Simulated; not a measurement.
# Magnetic state of GdGe2 from several starts

Does GdGe2 prefer parallel or opposed moments?

Calculated with an electronic-structure code; PBEsol with U = 6 eV on Gd f; plane-wave spin-polarised DFT, collinear, default PAW files, self-consistent single point.

This is a report of a sequence of runs, with most program output left out.

In doubt: couplings from runs with rigid moments are approximate, which bears on exchange couplings and what follows from them.

**1. The structure**

It takes space group I4_1/amd (No. 141, tetragonal). Conventional cell: a = 4.011 Å, b = 4.011 Å, c = 16.379 Å, α = 90.00°, β = 90.00°, γ = 90.00°. Gd has 12 Ge at 3.12 to 3.45 Å nearest. Nearest to Ge lie 3 Ge at 2.51 to 2.58 Å and 6 Gd at 3.12 to 3.45 Å. Farther neighbours are not listed.

**2. Order 1, typed as ferro ++**

A self-consistent run from these starting moments shows which magnetic state they lead to.

All moments start parallel, the simplest order.

Contents of input.yaml:

```yaml
crystal:
  lattice:
    - [-2.005589615, 2.005589615, 8.18959782]
    - [2.005589615, -2.005589615, 8.18959782]
    - [2.005589615, 2.005589615, -8.18959782]
  atoms:
    - { symbol: Gd, position: [0.75, 0.25, 0.5], spin: 7.0 }
    - { symbol: Gd, position: [0.0, 0.0, 0.0], spin: 7.0 }
    - { symbol: Ge, position: [0.17116234, 0.67116234, 0.5] }
    - { symbol: Ge, position: [0.57883766, 0.57883766, 0.0] }
    - { symbol: Ge, position: [0.32883766, 0.82883766, 0.5] }
    - { symbol: Ge, position: [0.42116234, 0.42116234, 0.0] }
magnetization:
  spin_polarized: true
kpoints:
  mp_grid: { grid: [14, 14, 14] }
hamiltonian:
  xc: pbesol
  hubbard:
    sites: [{ species: Gd, l: f, u_eff: 6.0 }]
    projectors: ortho-atomic
scf:
  occupations: { method: fermi_dirac, width: 0.1 }
checkpoint:
  write: ground.run
  compress: false
  write_wavefunctions: false
  write_every: 100000
```

Started as:

```
$ dft run input.yaml --threads 4 --pin off --max-ram 8192MiB --backend cpu --events-out ev --progress --plain --runs-dir out
```

The job ended after 1.7 min (4 threads of Arm Neoverse V1, shared host; peak memory 3.2 GiB; 6.6 min of CPU time).

Site moment by atom:

```
atom  site moment (μB)
 Gd1              7.08
 Gd2              7.08
 Ge3             -0.02
 Ge4             -0.02
 Ge5             -0.02
 Ge6             -0.02
```

The run ends ferromagnetic, with moments up to 7.08 μB.

**3. Order 2, typed as antiferro q=(0,0,1/2) +−+−**

Wavevectors q are in fractions of the reciprocal vectors of the first cell as typed.

Opposed moments come next; the k mesh has the same density, so that energies compare.

This order needs a doubled cell of 12 atoms.

input.yaml, the sections that differ from step 2:

```yaml
crystal:
  lattice:
    - [-2.005589615, 2.005589615, 8.18959782]
    - [2.005589615, -2.005589615, 8.18959782]
    - [4.01117923, 4.01117923, -16.37919564]
  atoms:
    - { symbol: Gd, position: [0.75, 0.25, 0.25], spin: 7.0 }
    - { symbol: Gd, position: [0.75, 0.25, 0.75], spin: -7.0 }
    - { symbol: Gd, position: [0.0, 0.0, 0.0], spin: 7.0 }
    - { symbol: Gd, position: [0.0, 0.0, 0.5], spin: -7.0 }
    - { symbol: Ge, position: [0.17116234, 0.67116234, 0.25] }
    - { symbol: Ge, position: [0.17116234, 0.67116234, 0.75] }
    - { symbol: Ge, position: [0.57883766, 0.57883766, 0.0] }
    - { symbol: Ge, position: [0.57883766, 0.57883766, 0.5] }
    - { symbol: Ge, position: [0.32883766, 0.82883766, 0.25] }
    - { symbol: Ge, position: [0.32883766, 0.82883766, 0.75] }
    - { symbol: Ge, position: [0.42116234, 0.42116234, 0.0] }
    - { symbol: Ge, position: [0.42116234, 0.42116234, 0.5] }
kpoints:
  mp_grid: { grid: [14, 14, 7] }
# magnetization, hamiltonian, scf, checkpoint: as in step 2
```

Elapsed: 61 s, on 4 threads; peak memory 4.8 GiB.

The program refused the input before any cycle.

The program's message: “Error: memory limit exceeded: the `cold-start seed` phase needs 12.73 GiB against the run's memory maximum of 8.00 GiB; largest carriers: wavefunctions 7.86 GiB, hubbard atomic tables 4.30 GiB, unmode …”

The program's reason: memory limit exceeded: the `cold-start seed` phase needs 12.73 GiB against the run's memory maximum of 8.00 GiB.

**4. Run 3 (antiferro +−)**

The density is converged from the given moments; the state reached depends on that start.

input.yaml, the sections that differ from step 3:

```yaml
crystal:
  lattice:
    - [-2.005589615, 2.005589615, 8.18959782]
    - [2.005589615, -2.005589615, 8.18959782]
    - [2.005589615, 2.005589615, -8.18959782]
  atoms:
    - { symbol: Gd, position: [0.75, 0.25, 0.5], spin: 7.0 }
    - { symbol: Gd, position: [0.0, 0.0, 0.0], spin: -7.0 }
    - { symbol: Ge, position: [0.17116234, 0.67116234, 0.5] }
    - { symbol: Ge, position: [0.57883766, 0.57883766, 0.0] }
    - { symbol: Ge, position: [0.32883766, 0.82883766, 0.5] }
    - { symbol: Ge, position: [0.42116234, 0.42116234, 0.0] }
kpoints:
  mp_grid: { grid: [14, 14, 14] }
# magnetization, hamiltonian, scf, checkpoint: as in step 3
```

Elapsed: 2.9 min, on 4 threads; peak memory 3.3 GiB.

Site moment by atom:

```
atom  site moment (μB)
 Gd1              7.12
 Gd2             -7.12
 Ge3             -0.01
 Ge4              0.01
 Ge5             -0.01
 Ge6              0.01
```

The run ends antiferromagnetic, with moments up to 7.12 μB, 3.85 meV an atom below the first run in free energy.

**5. Order 4, typed as antiferro q=(0,1/2,0) +−+−**

The cell is doubled to 12 atoms to hold this order.

input.yaml, the sections that differ from step 4:

```yaml
crystal:
  lattice:
    - [-2.005589615, 2.005589615, 8.18959782]
    - [4.01117923, -4.01117923, 16.37919564]
    - [2.005589615, 2.005589615, -8.18959782]
  atoms:
    - { symbol: Gd, position: [0.75, 0.125, 0.5], spin: 7.0 }
    - { symbol: Gd, position: [0.75, 0.625, 0.5], spin: -7.0 }
    - { symbol: Gd, position: [0.0, 0.0, 0.0], spin: 7.0 }
    - { symbol: Gd, position: [0.0, 0.5, 0.0], spin: -7.0 }
    - { symbol: Ge, position: [0.17116234, 0.33558117, 0.5] }
    - { symbol: Ge, position: [0.17116234, 0.83558117, 0.5] }
    - { symbol: Ge, position: [0.57883766, 0.28941883, 0.0] }
    - { symbol: Ge, position: [0.57883766, 0.78941883, 0.0] }
    - { symbol: Ge, position: [0.32883766, 0.41441883, 0.5] }
    - { symbol: Ge, position: [0.32883766, 0.91441883, 0.5] }
    - { symbol: Ge, position: [0.42116234, 0.21058117, 0.0] }
    - { symbol: Ge, position: [0.42116234, 0.71058117, 0.0] }
kpoints:
  mp_grid: { grid: [14, 7, 14] }
# magnetization, hamiltonian, scf, checkpoint: as in step 4
```

Run time: 57 s. Hardware: 4 threads; peak memory 4.4 GiB.

The input was rejected at the start.

The program's message: “Error: memory limit exceeded: the `cold-start seed` phase needs 11.87 GiB against the run's memory maximum of 8.00 GiB; largest carriers: wavefunctions 7.31 GiB, hubbard atomic tables 4.00 GiB, unmode …”

The program's reason: memory limit exceeded: the `cold-start seed` phase needs 11.87 GiB against the run's memory maximum of 8.00 GiB.

**6. Order 5, typed as antiferro q=(1/2,1/2,1/2) +−+−**

The cell is doubled to 12 atoms to hold this order.

input.yaml, the sections that differ from step 5:

```yaml
crystal:
  lattice:
    - [-4.01117923, 4.01117923, 16.37919564]
    - [0.0, 0.0, 16.37919564]
    - [0.0, 4.01117923, 0.0]
  atoms:
    - { symbol: Gd, position: [0.0, 0.25, 0.5], spin: 7.0 }
    - { symbol: Gd, position: [0.5, 0.25, 0.5], spin: -7.0 }
    - { symbol: Gd, position: [0.0, 0.0, 0.0], spin: 7.0 }
    - { symbol: Gd, position: [0.5, 0.0, 0.0], spin: -7.0 }
    - { symbol: Ge, position: [0.5, 0.67116234, 0.5] }
    - { symbol: Ge, position: [0.0, 0.67116234, 0.5] }
    - { symbol: Ge, position: [0.0, 0.57883766, 0.0] }
    - { symbol: Ge, position: [0.5, 0.57883766, 0.0] }
    - { symbol: Ge, position: [0.5, 0.82883766, 0.5] }
    - { symbol: Ge, position: [0.0, 0.82883766, 0.5] }
    - { symbol: Ge, position: [0.0, 0.42116234, 0.0] }
    - { symbol: Ge, position: [0.5, 0.42116234, 0.0] }
kpoints:
  mp_grid: { grid: [7, 14, 14] }
# magnetization, hamiltonian, scf, checkpoint: as in step 5
```

It took 36 s on 4 threads; peak memory 3.2 GiB.

The program refused the input before any cycle.

The program's message: “Error: memory limit exceeded: the `cold-start seed` phase needs 8.35 GiB against the run's memory maximum of 8.00 GiB; largest carriers: wavefunctions 5.03 GiB, hubbard atomic tables 2.75 GiB, unmodel …”

The program's reason: memory limit exceeded: the `cold-start seed` phase needs 8.35 GiB against the run's memory maximum of 8.00 GiB.

**7. Run 6 (antiferro q=(0,1/2,0) +−−+)**

This order needs a doubled cell of 12 atoms.

input.yaml, the sections that differ from step 6:

```yaml
crystal:
  lattice:
    - [-2.005589615, 2.005589615, 8.18959782]
    - [4.01117923, -4.01117923, 16.37919564]
    - [2.005589615, 2.005589615, -8.18959782]
  atoms:
    - { symbol: Gd, position: [0.75, 0.125, 0.5], spin: 7.0 }
    - { symbol: Gd, position: [0.75, 0.625, 0.5], spin: -7.0 }
    - { symbol: Gd, position: [0.0, 0.0, 0.0], spin: -7.0 }
    - { symbol: Gd, position: [0.0, 0.5, 0.0], spin: 7.0 }
    - { symbol: Ge, position: [0.17116234, 0.33558117, 0.5] }
    - { symbol: Ge, position: [0.17116234, 0.83558117, 0.5] }
    - { symbol: Ge, position: [0.57883766, 0.28941883, 0.0] }
    - { symbol: Ge, position: [0.57883766, 0.78941883, 0.0] }
    - { symbol: Ge, position: [0.32883766, 0.41441883, 0.5] }
    - { symbol: Ge, position: [0.32883766, 0.91441883, 0.5] }
    - { symbol: Ge, position: [0.42116234, 0.21058117, 0.0] }
    - { symbol: Ge, position: [0.42116234, 0.71058117, 0.0] }
kpoints:
  mp_grid: { grid: [14, 7, 14] }
# magnetization, hamiltonian, scf, checkpoint: as in step 6
```

It took 55 s on 4 threads; peak memory 4.5 GiB.

The program refused the input before any cycle.

The program's message: “Error: memory limit exceeded: the `cold-start seed` phase needs 11.87 GiB against the run's memory maximum of 8.00 GiB; largest carriers: wavefunctions 7.31 GiB, hubbard atomic tables 4.00 GiB, unmode …”

The program's reason: memory limit exceeded: the `cold-start seed` phase needs 11.87 GiB against the run's memory maximum of 8.00 GiB.

**8. Ranking**

Lowest of the starts tried; no proof of the ground state. Ranking, by row:

```
 typed order        final state  order kept  energy over the lowest (meV an atom)  energy (meV a magnetic atom)  largest moment (μB)  net moment (μB a cell)  atoms
antiferro +-  antiferromagnetic         yes                                     0                             0                 7.12                       0      6
    ferro ++      ferromagnetic         yes                                  3.85                         11.55                7.084                   14.25      6
```

**9. Summary of results**

| Property | Result |
| --- | --- |
| lowest state found | antiferromagnetic (typed antiferro +−) |
| largest site moment in that state | 7.12 μB |
| net moment a cell in that state | 0 μB |
| next state | ferromagnetic, 11.5 meV a magnetic atom higher |

Of the runs that finished, the antiferromagnetic state from the start «antiferro +−» lies lowest, with moments up to 7.12 μB, 12 meV a magnetic atom below the next, a ferromagnetic state. The moments on Gd change by no more than 1 % between the orders, so they keep their size. A coupling run on the lowest state with moments reads a negative rotation (-0.83 meV a cell at q = (0.29, -0.29, 0.29) of its cell, a point of a coarse mesh), so another order, collinear or not, may lie lower; for orders in the ranking the self-consistent energies outweigh this reading. Not in the ranking, since the run did not finish: «antiferro q=(0,0,1/2) +−+−», «antiferro q=(0,1/2,0) +−+−», «antiferro q=(1/2,1/2,1/2) +−+−» and «antiferro q=(0,1/2,0) +−−+».

**Limits.** Only free energies at a smearing of 0.1 eV are compared; with states at the Fermi level the differences shift at zero width. Only 2 distinct end states were reached, which is no proof of the ground state: further patterns and wavevectors are not in the ranking. The cell is a computed entry of a database, at its computed volume; whether it is the phase that this substance takes at low temperature was not checked, so the results belong to this structure alone. The 4f shell is half filled, so it carries no orbital moment to first order.

[Logs and program files are shortened in this print: banners, set-up blocks, solver, clock and traceback lines can be left out without a mark of their own.]

[Logs are printed without paths, hosts, clocks, repeated set-up lines and the standing remarks that a program may print on its own settings, such as how far it seeks lower states.]

[Hosts, paths, dates, database ids (printed as entryN), source tags and the programs' standing remarks are cut or masked in the printed files.]

[Where a cell is said to come from a database of computed structures, the database is the Materials Project.]
